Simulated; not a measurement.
# Te2Mo (model structure): what the settings do to the optical spectrum

How far do the settings move the optical read-outs of Te2Mo (model structure)? The structure is a model built here, which may or may not match a known phase.

Method: DFT, PBE, plane-wave PAW, default files, scalar-relativistic, independent-particle optical response without local fields.

This is a report of a sequence of runs, with most program output left out.

### 1. Starting point

The cell holds 3 atoms: 2 Te and 1 Mo. Cell: a = 3.594 Å, b = 3.594 Å, c = 30.959 Å, α = 90.0°, β = 90.0°, γ = 120.0°. All Se replaced by Te in a single layer of MoSe2. Vacuum lies along c. The height across the vacuum is the one that the program set for its solve, not the one typed.

### 2. Relaxation

Spectra hang on bond lengths, so the cell is first brought to its minimum.

This step: DFT, PBE, plane-wave PAW, default files, scalar-relativistic, relaxation.

File input.yaml:

```yaml
crystal:
  lattice:
    - [3.59416559, 0.0, 0.0]
    - [-1.79708279, 3.1126387, 0.0]
    - [0.0, 0.0, 19.30763106]
  atoms:
    - { symbol: Te, position: [0.33333333, 0.66666667, 0.59269986] }
    - { symbol: Te, position: [0.33333333, 0.66666667, 0.40730014] }
    - { symbol: Mo, position: [0.0, 0.0, 0.50004769] }
  periodic: [true, true, false]
kpoints:
  mp_grid: { grid: [7, 7, 1] }
scf:
  occupations: { method: fermi_dirac, width: 0.05 }
hamiltonian:
  xc: pbe
  pseudopotentials: { kind: paw }
output:
  forces: true
  stress: true
relax:
  f_tol: 0.02
  max_steps: 50
  cell: {}
```

Launch:

```
$ dft run input.yaml --threads 4 --pin off --max-ram 8192MiB --backend cpu --events-out ev --progress --plain --runs-dir out
```

It took 8.2 s on 4 threads of Arm Neoverse V2, shared host; peak memory 0.61 GiB.

With the open boundary the program solves in a cell lengthened to 31.0 Å along the normal; volumes below are of that cell.

The steps of the relaxation:

```tsv
step	energy less that of the first step (eV)	largest force component (eV/Å)	volume (Å³)
1	0.0000	0.0600	346.35
2	-0.0040	0.2477	336.80
3	-0.0087	0.0146	338.65
4	-0.0087	0.0013	338.82
5*	-0.0084	0.0013	338.82
```

Relaxation steps marked * repeat the geometry before them on a plane-wave basis chosen anew for their cell, so energy and pressure can jump there.

The run keeps the 6 symmetry operations that it works with, so distortions that break them were not tested.

```tsv
cell as run	before	after	change
a (Å)	3.594	3.555	-1.1 %
b (Å)	3.594	3.555	-1.1 %
```

The atoms that moved most (Å, along periodic axes as changes of fractional coordinates times the final cell, across vacuum about the mean position):

```tsv
atom	dx	dy	dz	length
Te1	0.000	0.000	0.018	0.018
Te2	0.000	0.000	-0.018	0.018
```

Final coordinates:

```cif
data_structure
_symmetry_space_group_name_H-M 'P 1'
_symmetry_Int_Tables_number 1
_cell_length_a 3.5549
_cell_length_b 3.5549
_cell_length_c 30.9593
_cell_angle_alpha 90.000
_cell_angle_beta 90.000
_cell_angle_gamma 120.000
_cell_volume 338.82
loop_
_atom_site_label
_atom_site_type_symbol
_atom_site_fract_x
_atom_site_fract_y
_atom_site_fract_z
_atom_site_occupancy
Te1 Te 0.33333 0.66667 0.37023 1
Te2 Te 0.33333 0.66667 0.25344 1
Mo3 Mo 0.00000 0.00000 0.31183 1
```

The relaxation ends with a largest force component of 0.0013 eV/Å.

### 3. Spectrum

The spectrum is a sum over vertical transitions between filled and empty bands at the fixed density, so many empty bands are needed.

This step: DFT, PBE, plane-wave PAW, default files, scalar-relativistic, independent-particle optical response without local fields.

File input.yaml:

```yaml
crystal:
  lattice:
    - [3.5548554621, -2.9e-09, 0.0]
    - [-1.7774277286, 3.0785951384, 0.0]
    - [0.0, 0.0, 18.62]
  atoms:
    - { symbol: Te, position: [0.3333333333, 0.6666666667, 0.5970966826] }
    - { symbol: Te, position: [0.3333333333, 0.6666666667, 0.4029033174] }
    - { symbol: Mo, position: [0.0, 0.0, 0.4999967597] }
kpoints:
  mp_grid: { grid: [7, 7, 1] }
scf:
  occupations: { method: fixed }
hamiltonian:
  xc: pbe
  pseudopotentials: { kind: paw }
output:
  optics:
    e_range: [0, 15]
    de: 0.05
    sigma: 0.2
    nscf_kmesh: { grid: [18, 18, 1] }
    bands: { spectra_wanted_up_to: 15 }
```

It took 41 s on 4 threads; peak memory 1.2 GiB.

Numbers from this step:

- static polarisability along x: 11.00 Å
- onset (0.5 % absorbance, or the direct gap if higher): 1.079 eV
- strongest absorbance peak: 4.867 eV
- peak absorbance: 21.79 %
- least direct gap on the mesh: 1.079 eV
- bands summed: 71
- spectra valid up to: 20.89 eV
- program's estimate of the k-sum error in Im epsilon: 0.05 %
- electrons in the f-sum: 26.80

The absorbance of the free sheet, E ∥ x or y has structure finer than the step of the table below, so its rows give means over 0.5 eV, whole bins alone (the curve runs from 0 to 15 eV). Peaks (eV: height): 1.80: 14.4, 2.95: 21.6, 4.85: 21.8, 8.45: 20.1.

Absorbance of the free sheet, E ∥ x or y against photon energy; means over each step:

```tsv
photon energy (eV)	absorbance of the free sheet, E ∥ x or y (%)
0.5	0.00306
1.0	1.47
1.5	8.02
2.0	11.6
2.5	13.6
3.0	20.8
3.5	19.5
4.0	15.6
4.5	18.2
5.0	18.4
5.5	7.63
6.0	6.49
6.5	6.39
7.0	6.27
7.5	9.02
8.0	13.8
8.5	19.0
9.0	15.3
9.5	12.4
10.0	9.80
10.5	8.46
11.0	8.67
11.5	6.71
12.0	7.61
12.5	7.18
13.0	6.15
13.5	5.73
14.0	4.81
14.5	4.56
```

### 4. Sum at the mesh points, 18×18×1

Without k·p interpolation the sum runs over the mesh points alone, as most programs do it; it is cheaper and noisier.

input.yaml, as its differences from that of step 3:

```diff
@@ -22,2 +22,3 @@
     nscf_kmesh: { grid: [18, 18, 1] }
+    kdotp_interpolation: "off"
     bands: { spectra_wanted_up_to: 15 }
```

Elapsed: 23 s, on 4 threads; peak memory 0.86 GiB; 89 s of CPU time.

Numbers from this step:

```
spectra valid up to : 20.91 eV
```

The sum runs over mesh points 0.11 Å⁻¹ apart with no interpolation, so peaks are partly noise of the mesh and static values carry its error.

The absorbance of the free sheet has structure finer than the step of the table below, so its rows give means over 0.5 eV, whole bins alone (the curve runs from 0 to 15 eV). Peaks (eV: height): base run 1.80: 14.4, 2.95: 21.6, 4.85: 21.8, 8.45: 20.1; sum at the mesh points, 18×18×1 1.80: 14.4, 3.00: 21.5, 4.90: 21.9, 8.55: 20.4, 11.05: 10.3, 12.35: 8.29.

The runs together. Table of absorbance of the free sheet by photon energy; means over each step:

```tsv
photon energy (eV)	base run (%)	sum at the mesh points, 18×18×1 (%)
0.5	0.00306	0.00350
1.0	1.47	1.48
1.5	8.02	8.02
2.0	11.6	11.6
2.5	13.6	13.7
3.0	20.8	20.9
3.5	19.5	19.4
4.0	15.6	15.6
4.5	18.2	18.1
5.0	18.4	18.5
5.5	7.63	7.56
6.0	6.49	6.36
6.5	6.39	6.60
7.0	6.27	6.07
7.5	9.02	9.17
8.0	13.8	13.8
8.5	19.0	19.2
9.0	15.3	15.1
9.5	12.4	12.3
10.0	9.80	10.1
10.5	8.46	7.81
11.0	8.67	9.50
11.5	6.71	6.13
12.0	7.61	7.52
12.5	7.18	7.41
13.0	6.15	6.12
13.5	5.73	5.66
14.0	4.81	4.86
14.5	4.56	4.55
```

The static polarisability stays at 11.0 Å and the least direct gap stays at 1.08 eV, in 56 % of the base run's time.

### 5. Norm-conserving files

Norm-conserving potentials need a higher cutoff and treat the core region otherwise than PAW, so they check the potentials.

This step: DFT, PBE, plane waves, norm-conserving files, scalar-relativistic, independent-particle optical response without local fields.

input.yaml, as its differences from that of step 4:

```diff
@@ -15,3 +15,3 @@
   xc: pbe
-  pseudopotentials: { kind: paw }
+  pseudopotentials: { kind: nc }
 output:
@@ -22,3 +22,2 @@
     nscf_kmesh: { grid: [18, 18, 1] }
-    kdotp_interpolation: "off"
     bands: { spectra_wanted_up_to: 15 }
```

Elapsed: 2.8 min, on 4 threads; peak memory 2.7 GiB.

Read-outs, printed or worked out from the files:

* static polarisability along x: 11.01 Å
* peak absorbance: 21.80 %
* bands summed: 74
* spectra valid up to: 21.28 eV
* electrons in the f-sum: 27.60

The absorbance of the free sheet has structure finer than the step of the table below, so its rows give means over 0.5 eV, whole bins alone (the curve runs from 0 to 15 eV). Peaks (eV: height): base run 1.80: 14.4, 2.95: 21.6, 4.85: 21.8, 8.45: 20.1; norm-conserving files 1.80: 14.4, 2.95: 21.6, 4.85: 21.8, 8.45: 20.1.

The runs together. The absorbance of the free sheet by photon energy; means over each step:

```tsv
photon energy (eV)	base run (%)	norm-conserving files (%)
0.5	0.00306	0.00307
1.0	1.47	1.48
1.5	8.02	8.02
2.0	11.6	11.6
2.5	13.6	13.6
3.0	20.8	20.8
3.5	19.5	19.6
4.0	15.6	15.6
4.5	18.2	18.2
5.0	18.4	18.4
5.5	7.63	7.66
6.0	6.49	6.50
6.5	6.39	6.42
7.0	6.27	6.25
7.5	9.02	9.07
8.0	13.8	13.8
8.5	19.0	19.0
9.0	15.3	15.4
9.5	12.4	12.4
10.0	9.80	9.77
10.5	8.46	8.49
11.0	8.67	8.67
11.5	6.71	6.72
12.0	7.61	7.61
12.5	7.18	7.19
13.0	6.15	6.15
13.5	5.73	5.74
14.0	4.81	4.81
14.5	4.56	4.56
```

The static polarisability stays at 11.0 Å, the least direct gap stays at 1.08 eV, the onset stays at 1.08 eV and the strongest peak stays at 4.87 eV, at 4.1 times the base run's time.

### 6. Runs side by side

Times are for 4 threads of Arm Neoverse V2, shared host. The runs compared:

```tsv
no.	run	static polarisability along x (Å)	least direct gap on the mesh (eV)	time	memory (GiB)
1	spectrum	11.00	1.079	41 s	1.2
2	sum at the mesh points, 18×18×1 (k not converged)	11.00	1.079	23 s	0.86
3	norm-conserving files	11.01	1.079	2.8 min	2.7
```

### 7. Outcome

* static polarisability along x: 11.0 Å
* onset (0.5 % absorbance, or the direct gap if higher): 1.08 eV
* strongest absorbance peak: 4.87 eV
* peak absorbance: 21.8 %

What this shows: The static polarisability changes by under 1 % in “norm-conserving files” and “sum at the mesh points, 18×18×1”. Lines 0.2 eV wide carry a tail of absorption under the direct gap, past the threshold already at 0.92 eV. Excitons and phonon-assisted transitions are missing, and so are local fields; PBE gaps are as a rule too small, which pulls the onset down and the polarisability up. In the base run ε includes the program's bounded estimate of what the bands above those summed add. Spin-orbit coupling is left out although heavy atoms are present. In the base run the cell is 18.6 Å high, and the in-plane polarisability is (ε − 1) times that height over 4π; a run in another cell uses its own height.

[Logs are printed without paths, hosts, clocks, repeated set-up lines and the standing remarks that a program may print on its own settings, such as how far it seeks lower states.]

[Hosts, paths, dates, database ids (printed as entryN), source tags and the programs' standing remarks are cut or masked in the printed files.]
